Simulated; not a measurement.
An input for the program (NaHO (P2_1/m)):

```yaml
crystal:
  lattice:
    - [13.5115713976, 0.0, 0.0]
    - [0.0, 13.4882544, 0.0]
    - [-3.1103372108, 0.0, 10.773912494]
  atoms:
    - { symbol: Na, position: [0.166674605, 0.0625, 0.4104861411] }
    - { symbol: Na, position: [0.083325395, 0.1875, 0.0895138589] }
    - { symbol: H, position: [0.2417546448, 0.0625, 0.210838401] }
    - { symbol: H, position: [0.0082453552, 0.1875, 0.289161599] }
    - { symbol: O, position: [0.0358600443, 0.1875, 0.3793234976] }
    - { symbol: O, position: [0.2141399557, 0.0625, 0.1206765024] }
    - { symbol: Na, position: [0.166674605, 0.0625, 0.9104861411] }
    - { symbol: Na, position: [0.083325395, 0.1875, 0.5895138589] }
    - { symbol: H, position: [0.2417546448, 0.0625, 0.710838401] }
    - { symbol: H, position: [0.0082453552, 0.1875, 0.789161599] }
    - { symbol: O, position: [0.0358600443, 0.1875, 0.8793234976] }
    - { symbol: O, position: [0.2141399557, 0.0625, 0.6206765024] }
    - { symbol: Na, position: [0.166674605, 0.3125, 0.4104861411] }
[... 173 atom lines left out ...]
    - { symbol: Na, position: [0.916674605, 0.8125, 0.9104861411] }
    - { symbol: Na, position: [0.833325395, 0.9375, 0.5895138589] }
    - { symbol: H, position: [0.9917546448, 0.8125, 0.710838401] }
    - { symbol: H, position: [0.7582453552, 0.9375, 0.789161599] }
    - { symbol: O, position: [0.7858600443, 0.9375, 0.8793234976] }
    - { symbol: O, position: [0.9641399557, 0.8125, 0.6206765024] }
kpoints:
  mp_grid: { grid: [1, 1, 1] }
hamiltonian:
  xc: lda
scf:
  occupations: { method: fixed }
gw:
  n_empty_bands: 2048
  ecut_chi: 60.0
  qp_bands: [v1, c1]
  qp_kpoints: band_edges
  screening: { model: contour_deformation }
```

```sh
dft run input.yaml --threads 16 --pin off --max-ram 36864MiB --backend cpu --events-out ev --progress --plain --runs-dir out
```

Q: Estimate wall time and host memory on 16 threads of Arm Neoverse V2, shared host.

It took 10 min; on shared hardware allow 5.2 min to 21 min. Peak host memory was 21 GiB. The sizes that set the cost: 38367 plane waves a state, 1 irreducible k points, 2560 bands summed, 2077 plane waves in the screening and 8 SCF cycles.

The screening grows as filled bands × empty bands × pairs of k points, times the square of the screening basis for the matrix.

[Paths, hosts, dates, memory and timing lines, banners, echoed tables and standing remarks are left out of the program output.]

[Logs are printed without paths, hosts, clocks, repeated set-up lines and the standing remarks that a program may print on its own settings, such as how far it seeks lower states.]

[Runs of the session that timed out or met a known fault of the program may be left out.]

[Cells called generated may have been cut or substituted from an entry of the Crystallography Open Database or the Materials Project.]

[Hosts, paths, dates, database ids (printed as entryN), source tags and the programs' standing remarks are cut or masked in the printed files.]
